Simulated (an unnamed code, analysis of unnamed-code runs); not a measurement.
**The vacancy V_Cl (F centre) in NaCl (Fm-3m) at charge 0**

Aim: the structure, spin and electronic states of V_Cl (F centre) in NaCl (Fm-3m) with charge 0. The model is a cell of 54 host atoms with 1 Cl taken out.

Main program and level: unnamed code; plane-wave PAW DFT, PBEsol; relaxation and single points of a defect supercell.

## (1) Set-up

The cell holds 53 atoms: 27 Na and 26 Cl. Cell: a = 11.879 Å, b = 11.879 Å, c = 11.879 Å, α = 60.0°, β = 60.0°, γ = 60.0°. It derives from NaCl (space group Fm-3m). Nearest the centre at fractional (0.500, 0.500, 0.500): Na46 at 2.80 Å, Na50 at 2.80 Å, Na34 at 2.80 Å, Na28 at 2.80 Å, Na44 at 2.80 Å, Na32 at 2.80 Å, Cl10 at 3.96 Å, Cl22 at 3.96 Å.

Structure file:

```xyz
53
Lattice="0.0000 8.4000 8.4000 8.4000 0.0000 8.4000 8.4000 8.4000 0.0000" Properties=species:S:1:pos:R:3 pbc="T T T"
Na    0.0000    0.0000    0.0000
Cl    2.8000    2.8000    2.8000
Na    2.8000    2.8000    0.0000
Cl    5.6000    5.6000    2.8000
Na    5.6000    5.6000    0.0000
Cl    8.4000    8.4000    2.8000
Na    2.8000    0.0000    2.8000
Cl    5.6000    2.8000    5.6000
Na    5.6000    2.8000    2.8000
Cl    8.4000    5.6000    5.6000
Na    8.4000    5.6000    2.8000
Cl   11.2000    8.4000    5.6000
Na    5.6000    0.0000    5.6000
Cl    8.4000    2.8000    8.4000
Na    8.4000    2.8000    5.6000
Cl   11.2000    5.6000    8.4000
Na   11.2000    5.6000    5.6000
Cl   14.0000    8.4000    8.4000
Na    0.0000    2.8000    2.8000
Cl    2.8000    5.6000    5.6000
Na    2.8000    5.6000    2.8000
Cl    5.6000    8.4000    5.6000
Na    5.6000    8.4000    2.8000
Cl    8.4000   11.2000    5.6000
Na    2.8000    2.8000    5.6000
Cl    5.6000    5.6000    8.4000
Na    5.6000    5.6000    5.6000
Na    8.4000    8.4000    5.6000
Cl   11.2000   11.2000    8.4000
Na    5.6000    2.8000    8.4000
Cl    8.4000    5.6000   11.2000
Na    8.4000    5.6000    8.4000
Cl   11.2000    8.4000   11.2000
Na   11.2000    8.4000    8.4000
Cl   14.0000   11.2000   11.2000
Na    0.0000    5.6000    5.6000
Cl    2.8000    8.4000    8.4000
Na    2.8000    8.4000    5.6000
Cl    5.6000   11.2000    8.4000
Na    5.6000   11.2000    5.6000
Cl    8.4000   14.0000    8.4000
Na    2.8000    5.6000    8.4000
Cl    5.6000    8.4000   11.2000
Na    5.6000    8.4000    8.4000
Cl    8.4000   11.2000   11.2000
Na    8.4000   11.2000    8.4000
Cl   11.2000   14.0000   11.2000
Na    5.6000    5.6000   11.2000
Cl    8.4000    8.4000   14.0000
Na    8.4000    8.4000   11.2000
Cl   11.2000   11.2000   14.0000
Na   11.2000   11.2000   11.2000
Cl   14.0000   14.0000   14.0000
```

Known beforehand: the electronic dielectric constant, 2.57, and the static one, 6.01, from a response run on this crystal (DFPT, PBEsol) at that run's own cell.

The cell's shortest repeat is 11.9 Å.

Spin is on, and the cell's moment is fixed at 1 μB.

## (2) Relaxing the atoms, PBEsol

Random displacements of about 0.05 Å break the site symmetry at the start, so that the relaxation can reach a distorted minimum if there is one. Forces are taken at the zone centre alone. The electron count is odd, so at least one spin is unpaired; this run locks the moment at 1 μB.

q0_M1.relax_smeared/input.yaml

```yaml
crystal:
  lattice:
    - [0.0, 2.8, 2.8]
    - [2.8, 0.0, 2.8]
    - [2.8, 2.8, 0.0]
  atoms:
    - { symbol: Na, position: [0.0, 0.0, 0.0] }
    - { symbol: Cl, position: [0.5, 0.5, 0.5] }
  supercell: [3, 3, 3]
  defects: [{ vacancy: 27 }]
basis:
  ecutwfc: 420
  xc_grid: 2
hamiltonian:
  xc: pbesol
kpoints:
  mp_grid: { grid: [1, 1, 1] }
magnetization:
  spin_polarized: true
  initial_magnetization: 1
  spin_locking: { lock_magnetization: hard }
scf:
  occupations: { method: fermi_dirac, width: 0.01 }
  max_iter: 100
output:
  forces: true
  charged_corrections: { epsilon: 2.57, static_epsilon: 6.01 }
relax:
  f_tol: 0.01
  max_steps: 80
  random_displacement: { amplitude: 0.05, seed: 7 }
checkpoint:
  write: "../q0_M1.relax_smeared.run"
  compress: false
  write_wavefunctions: true
  write_every: 100000
```

The run is started by

```sh
> dft run input.yaml --threads 4 --pin off --max-ram 7536MiB --backend cpu --events-out ev --progress --plain --runs-dir out
```

Numbers of over 12 decimals in the logs are rounded to 6 here.

Log:

```text
[... repeated set-up lines and file paths are left out, and long positions are rounded to six places ...]
Engine: dft, x86_64-unknown-linux-gnu
Pseudopotentials: kind: paw
Pseudopotential: Na, paw, valence charge 9, recommended cutoff 420 eV (normal), Na.paw
Pseudopotential: Cl, paw, valence charge 7, recommended cutoff 420 eV (normal), Cl.paw
Functional definition: PBEsol
  exchange = pbesol_x
  correlation = pbesol_c
Crystal: 53 atoms, lattice volume = 1185.408 Å³
Basis set: ecut = 420 eV, 23289 PW (Γ), exchange–correlation on 160×160×160 points (8 copies of the dense FFT grid, shifted against one another)
Bands: 266, of which v1, the nominal top of the filled ones, is band 213 counted from 1 (212 counted from 0)
Symmetry: 1 space group operations
k-points: 1
Non-local potential: Na, projectors of the file, l = 0: 3, l = 1: 2, l = 2: 1
Non-local potential: Cl, projectors of the file, l = 0: 2, l = 1: 2, l = 2: 2
PAW form: soft (Blöchl's): semilocal exchange-correlation on the pseudo side does not see the compensation charge
PAW frozen core: Na, regenerated for the run's functional, and the local potential with it (the file was generated under x = pbe(κ = 0.804, μ = 0.219515), c = pbe(β = 0.066725))
PAW frozen core: Cl, regenerated for the run's functional, and the local potential with it (the file was generated under x = pbe(κ = 0.804, μ = 0.219515), c = pbe(β = 0.066725))
PAW one-centre angular grid: Na, 110 points (default); XC on 64 Gauss nodes
PAW one-centre angular grid: Cl, 110 points (default); XC on 64 Gauss nodes
Initial density: superposition of atomic densities (chi_scale 0.1, normalization cell, long waves kept (reshape's long-wave potential 0.26 eV rms))
Starting moments: Σ|m| = 1 μB on 53 of 53 sites
Initial wavefunctions: pseudopotential atomic-orbital guess
Functional: x = pbesol(κ = 0.804, μ = 0.123457), c = pbesol(β = 0.046)
SCF iter   1: F=—  HF=-67548.104942 eV  |F-HF|=—  |Δ(HF+E_count)|=         —  Δρ=3.55e-2 (↑3.36e-2 ↓3.55e-2)  dr2=5.32e1  dr2_m=4.03e-2  M=1.000 μB ∫|m|=1.009 μB  β_m=0.30  ethr=3.10e-3  ⟨swp⟩=6.0  Hψ=1884  notcnv=0  defer=16
preconditioner: auto → Resta (q_TF=auto, 2.300 Å⁻¹)  ε∞=3.0  [insulator: Δε(μ)=2.001 eV  Ē_g=11.074 eV  σ=0.010 eV  W_gap=1.00  n_scr=258 (ndim 8)  ℏωp=15.6 eV  f_vac=0.003  D(μ)=0.00/eV (n_scr^D=0)  ε∞_Penn≈3.0]
spin=Collinear: Resta preconditioning applied to the charge; magnetization (m = ρ↑ − ρ↓) channel mixes plain (no charge-response kernel on spin).
SCF iter   2: F=—  HF=-67532.030355 eV  |F-HF|=—  |Δ(HF+E_count)|=    1.61e1  Δρ=2.11e-2 (↑1.97e-2 ↓2.11e-2)  dr2=2.08e1  dr2_m=2.13e-2  M=1.000 μB ∫|m|=1.009 μB  β_m=0.52  ethr=3.10e-3  ⟨swp⟩=2.0  Hψ=992  notcnv=0  defer=98
SCF iter   3: F=—  HF=-67522.534126 eV  |F-HF|=—  |Δ(HF+E_count)|=    9.50e0  Δρ=4.21e-3 (↑4.08e-3 ↓4.21e-3)  dr2=1.13e0  dr2_m=9.99e-4  M=1.000 μB ∫|m|=1.030 μB  β_m=0.76  ethr=3.10e-3  ⟨swp⟩=3.0  Hψ=876  notcnv=0  defer=98
SCF iter   4: F=—  HF=-67522.066394 eV  |F-HF|=—  |Δ(HF+E_count)|=   4.68e-1  Δρ=6.40e-4 (↑6.00e-4 ↓6.40e-4)  dr2=2.66e-2  dr2_m=5.87e-5  M=1.000 μB ∫|m|=1.028 μB  β_m=0.85  ethr=2.67e-4  ⟨swp⟩=4.0  Hψ=1058  notcnv=0  defer=94
SCF iter   5: F=—  HF=-67522.077187 eV  |F-HF|=—  |Δ(HF+E_count)|=   1.08e-2  Δρ=3.32e-4 (↑3.32e-4 ↓3.28e-4)  dr2=3.17e-3  dr2_m=4.18e-6  M=1.000 μB ∫|m|=1.028 μB  β_m=0.86  ethr=6.27e-6  ⟨swp⟩=3.5  Hψ=882  notcnv=0  defer=94
SCF iter   6: F=—  HF=-67522.078818 eV  |F-HF|=—  |Δ(HF+E_count)|=   1.63e-3  Δρ=6.11e-5 (↑6.01e-5 ↓6.11e-5)  dr2=2.61e-4  dr2_m=8.47e-8  M=1.000 μB ∫|m|=1.029 μB  β_m=0.92  ethr=7.46e-7  ⟨swp⟩=2.5  Hψ=868  notcnv=0  defer=94
SCF iter   7: F=—  HF=-67522.080253 eV  |F-HF|=—  |Δ(HF+E_count)|=   1.44e-3  Δρ=1.28e-5 (↑1.28e-5 ↓1.28e-5)  dr2=6.22e-6  dr2_m=1.57e-8  M=1.000 μB ∫|m|=1.029 μB  β_m=0.96  ethr=6.13e-8  ⟨swp⟩=2.0  Hψ=697  notcnv=0  defer=94
SCF iter   8: F=-67522.080267 eV  HF=-67522.080268 eV  |F-HF|=5.06e-7  |Δ(HF+E_count)|=   1.48e-5  Δρ=2.46e-6 (↑2.30e-6 ↓2.46e-6)  dr2=2.51e-7  dr2_m=6.03e-10  M=1.000 μB ∫|m|=1.029 μB  ethr=5.88e-10  ⟨swp⟩=3.0  Hψ=1390  notcnv=0
SCF 1 converged in 8 iterations: F = -67522.080267 eV  dr2 = 2.51e-7
  greatest PAW one-centre occupation: 0.999 electrons in one spin orbital (limit 2), on the Na atom at site 33 (counted from 0), in its partial waves of l = 0
relax step   1: F+E_penalty+E_count = -67522.08026741 eV  Δ(F+E_penalty+E_count) = +0.000e0 eV  max|allowed force component| = 1.668e-1 eV/Å  Δτ_max = 0.0000 Å  (8 SCF iters, dr2 threshold 2.50e-6 eV, accepted)
[... the SCF cycles and remarks between the steps are left out from here to the last step ...]
relax step   2: F+E_penalty+E_count = -67522.20799491 eV  Δ(F+E_penalty+E_count) = -1.277e-1 eV  max|allowed force component| = 7.725e-2 eV/Å  Δτ_max = 0.0785 Å  (6 SCF iters, dr2 threshold 1.74e-6 eV, accepted)
relax step   3: F+E_penalty+E_count = -67522.23233508 eV  Δ(F+E_penalty+E_count) = -2.434e-2 eV  max|allowed force component| = 3.010e-3 eV/Å  Δτ_max = 0.0348 Å  (6 SCF iters, dr2 threshold 3.73e-7 eV, accepted)
iter 1 solved again at ethr=1.64e-11 eV; its pass at ethr=3.10e-3 eV (dr2=6.98e-8 eV) is discarded
SCF iter   1: F=—  HF=-67522.232335 eV  |F-HF|=—  |Δ(HF+E_count)|=         —  Δρ=1.28e-6 (↑1.26e-6 ↓1.28e-6)  dr2=6.98e-8  dr2_m=8.20e-11  M=1.000 μB ∫|m|=1.032 μB  β_m=0.30  ethr=1.64e-11  ⟨swp⟩=1.0  Hψ=1441  notcnv=0  defer=90
SCF iter   2: F=-67522.232335 eV  HF=-67522.232335 eV  |F-HF|=2.97e-8  |Δ(HF+E_count)|=   1.65e-8  Δρ=9.07e-7 (↑8.89e-7 ↓9.07e-7)  dr2=3.97e-8  dr2_m=5.08e-11  M=1.000 μB ∫|m|=1.032 μB  ethr=1.64e-11  ⟨swp⟩=3.0  Hψ=967  notcnv=0
SCF 4 converged in 2 iterations: F = -67522.232335 eV  dr2 = 3.97e-8
relax step   4: F+E_penalty+E_count = -67522.23233509 eV  Δ(F+E_penalty+E_count) = -1.078e-8 eV  max|allowed force component| = 3.014e-3 eV/Å  Δτ_max = 0.0000 Å  (2 SCF iters, accepted)
NSCF: frozen V_eff on 1 k-points
the band table was solved once a step of the walk had ended and its energy, with any forces and stress, was formed, with the checks that follow a solve (2244 applications of the Hamiltonian). They found nothing against the state; [...]
SCF converged after 2 iterations
Magnetization: 1.0000 μB (213.0000 up, 212.0000 down)
Absolute magnetization: 1.0345 μB (∫|ρ↑−ρ↓|, with the PAW one-centre terms)
Spin contamination: 0.0008 ħ² per cell (⟨S²⟩ above its minimum at these occupations)
Per-site moments (μB) at R_I (Å): [(0.000821662, 1.151720), (0.000337393, 1.154549), (0.00192242, 1.153994), [... 50 left out ...]
Free energy (F): -67522.232335 eV
Harris-Foulkes:  -67522.232335 eV  (|F-HF|=2.97e-8)
Internal energy: -67522.232335 eV  (E = F + TS)
E sigma→0 (E₀):  -67522.232335 eV
Fermi energy:    5.326758 (↑ 5.739447, ↓ 3.363290) eV
--- Per-component energies (eV) ---
  E_band       = -6286.779322
  E_kinetic    = 7472.024749
  E_local      = -41377.499892  (includes V_loc(G=0)·N_el)
  E_nonlocal   = 3881.448111
  E_hartree    = 14619.932486
  E_xc         = -3808.850617
  E_vxc        = -4518.514834  (∫ρ·V_xc dr)
  E_paw        = -23531.902694  (= ΣΔE_a)
  E_vpaw       = -984.108794  (= ΣTr[D̂ρ^β])
  E_aug_tail   = 0.002069  (compensation charges beyond the density's cutoff)
  E_ewald      = -24780.902514
  E_core_change = 3.515967  (= ΣΔE_core)
  E_smearing   = -0.000000  (= −TS)
  E_closure    = -0.000000  (closes the sum)
  Σ components = -67522.232335   (vs F -67522.232335, Δ=0.00e0)
--- Forces (eV/Å), atoms counted from 1 ---
  atom   1  Na     0.00083790     0.00088591     0.00216370
  atom   2  Cl    -0.00021790    -0.00037402     0.00001313
  [... 9 atoms left out ...]
  atom  12  Cl     0.00037746    -0.00093580     0.00143173
  [... 3 atoms left out ...]
  atom  16  Cl     0.00198311    -0.00202419     0.00090541
  [... 11 atoms left out ...]
  atom  28  Na    -0.00070886     0.00080878    -0.00010439
  atom  29  Cl    -0.00077626     0.00022730     0.00094797
  [... 1 atom left out ...]
  atom  31  Cl     0.00138872     0.00046817     0.00118982
  atom  32  Na    -0.00083652     0.00028699    -0.00011344
  [... 1 atom left out ...]
  atom  34  Na    -0.00301443    -0.00036706     0.00025105
  [... 9 atoms left out ...]
  atom  44  Na     0.00118211     0.00112490    -0.00130058
  [... 1 atom left out ...]
  atom  46  Na    -0.00030221     0.00123392    -0.00056203
  [... 3 atoms left out ...]
  atom  50  Na    -0.00051024    -0.00014225     0.00171722
  [... 3 atoms left out ...]
  max |Σ_I F_I| component: 4.08e-5 eV/Å
--- Band table (eV) ---
  k-point 0 ↑: bands = ["-47.5670", "-47.5667", "-47.5664", "-47.5659", [... 258 left out ...] "11.0842", "11.0854", "11.0869", "11.0945"]
  k-point 0 ↓: bands = ["-47.5591", "-47.5587", "-47.5584", "-47.5579", [... 258 left out ...] "11.1002", "11.1019", "11.1026", "11.1041"]
--- Relaxed structure (4 steps of the walk, 4 accepted, 0 SCFs on fresh bases) ---
  F+E_penalty+E_count = -67522.23233509 eV   max|allowed force component| = 3.014e-3 eV/Å
  atoms:
    - { symbol: Na, position: [-0.000834, 0.000418, 1.027421408512642e-5] }
    - { symbol: Cl, position: [0.165902, 0.166983, 0.166786] }
    [... 9 atoms left out ...]
    - { symbol: Cl, position: [0.166611, 0.500342, 0.832789] }
    [... 3 atoms left out ...]
    - { symbol: Cl, position: [0.166656, 0.833038, 0.500138] }
    [... 11 atoms left out ...]
    - { symbol: Na, position: [0.330729, 0.332062, 0.668498] }
    - { symbol: Cl, position: [0.499172, 0.500467, 0.832752] }
    [... 1 atom left out ...]
    - { symbol: Cl, position: [0.499210, 0.833126, 0.167455] }
    - { symbol: Na, position: [0.330682, 0.669039, 0.331603] }
    [... 1 atom left out ...]
    - { symbol: Na, position: [0.330621, 0.669057, 0.668739] }
    [... 9 atoms left out ...]
    - { symbol: Na, position: [0.667913, 0.331959, 0.331390] }
    [... 1 atom left out ...]
    - { symbol: Na, position: [0.667627, 0.332059, 0.668431] }
    [... 3 atoms left out ...]
    - { symbol: Na, position: [0.667638, 0.668838, 0.331667] }
    [... 3 atoms left out ...]
```

It took 29 s on 4 threads of Intel Xeon Platinum 8375C at 2.90GHz (Ice Lake), shared host; peak memory 2.1 GiB; 1.9 min of CPU time.

The steps of the relaxation:

| step | energy less that of the first step (eV) | largest force component (eV/Å) |
| --- | --- | --- |
| 1 | 0.0000 | 0.1668 |
| 2 | -0.1277 | 0.0773 |
| 3 | -0.1521 | 0.0030 |
| 4 | -0.1521 | 0.0030 |

The atoms that moved most (Å, from the sites as typed, ahead of the random displacement, the mean shift of all atoms taken out):

| atom | dx | dy | dz | length |
| --- | --- | --- | --- | --- |
| Na34 | 0.033 | 0.000 | 0.000 | 0.033 |
| Na44 | -0.032 | 0.000 | 0.001 | 0.032 |
| Na32 | 0.001 | -0.031 | 0.000 | 0.031 |
| Na28 | 0.000 | -0.001 | -0.030 | 0.030 |
| Na50 | 0.000 | 0.000 | 0.029 | 0.029 |
| Na46 | 0.000 | 0.028 | 0.000 | 0.028 |
| Cl45 | 0.000 | -0.007 | -0.006 | 0.009 |
| Cl16 | -0.006 | 0.007 | 0.000 | 0.009 |

The largest force component ends at 0.0030 eV/Å, within the tolerance of 0.01 eV/Å. The energy fell by 0.15 eV, counted from the randomly displaced start.

The atoms nearest to the centre after the run:

| atom | distance (Å) |
| --- | --- |
| Na46 | 2.823 |
| Na50 | 2.826 |
| Na44 | 2.828 |
| Na28 | 2.833 |
| Na32 | 2.837 |
| Na34 | 2.837 |
| Cl45 | 3.945 |
| Cl39 | 3.945 |
| Cl43 | 3.948 |
| Cl22 | 3.950 |
| Cl24 | 3.950 |
| Cl29 | 3.951 |
| Cl26 | 3.952 |
| Cl33 | 3.953 |
| Cl31 | 3.954 |
| Cl12 | 3.957 |

[end of part 1 of 2]

[Logs are printed without paths, hosts, clocks, repeated set-up lines and the standing remarks that a program may print on its own settings, such as how far it seeks lower states.]

[Hosts, paths, dates, database ids (printed as entryN), source tags and the programs' standing remarks are cut or masked in the printed files.]

[A defect's name tells the site on which it was built; relaxed atoms can leave that site.]

[For some hosts the program warned that the k-mesh of the response run may be too coarse for force constants and the static dielectric constant; such warnings are not shown here.]
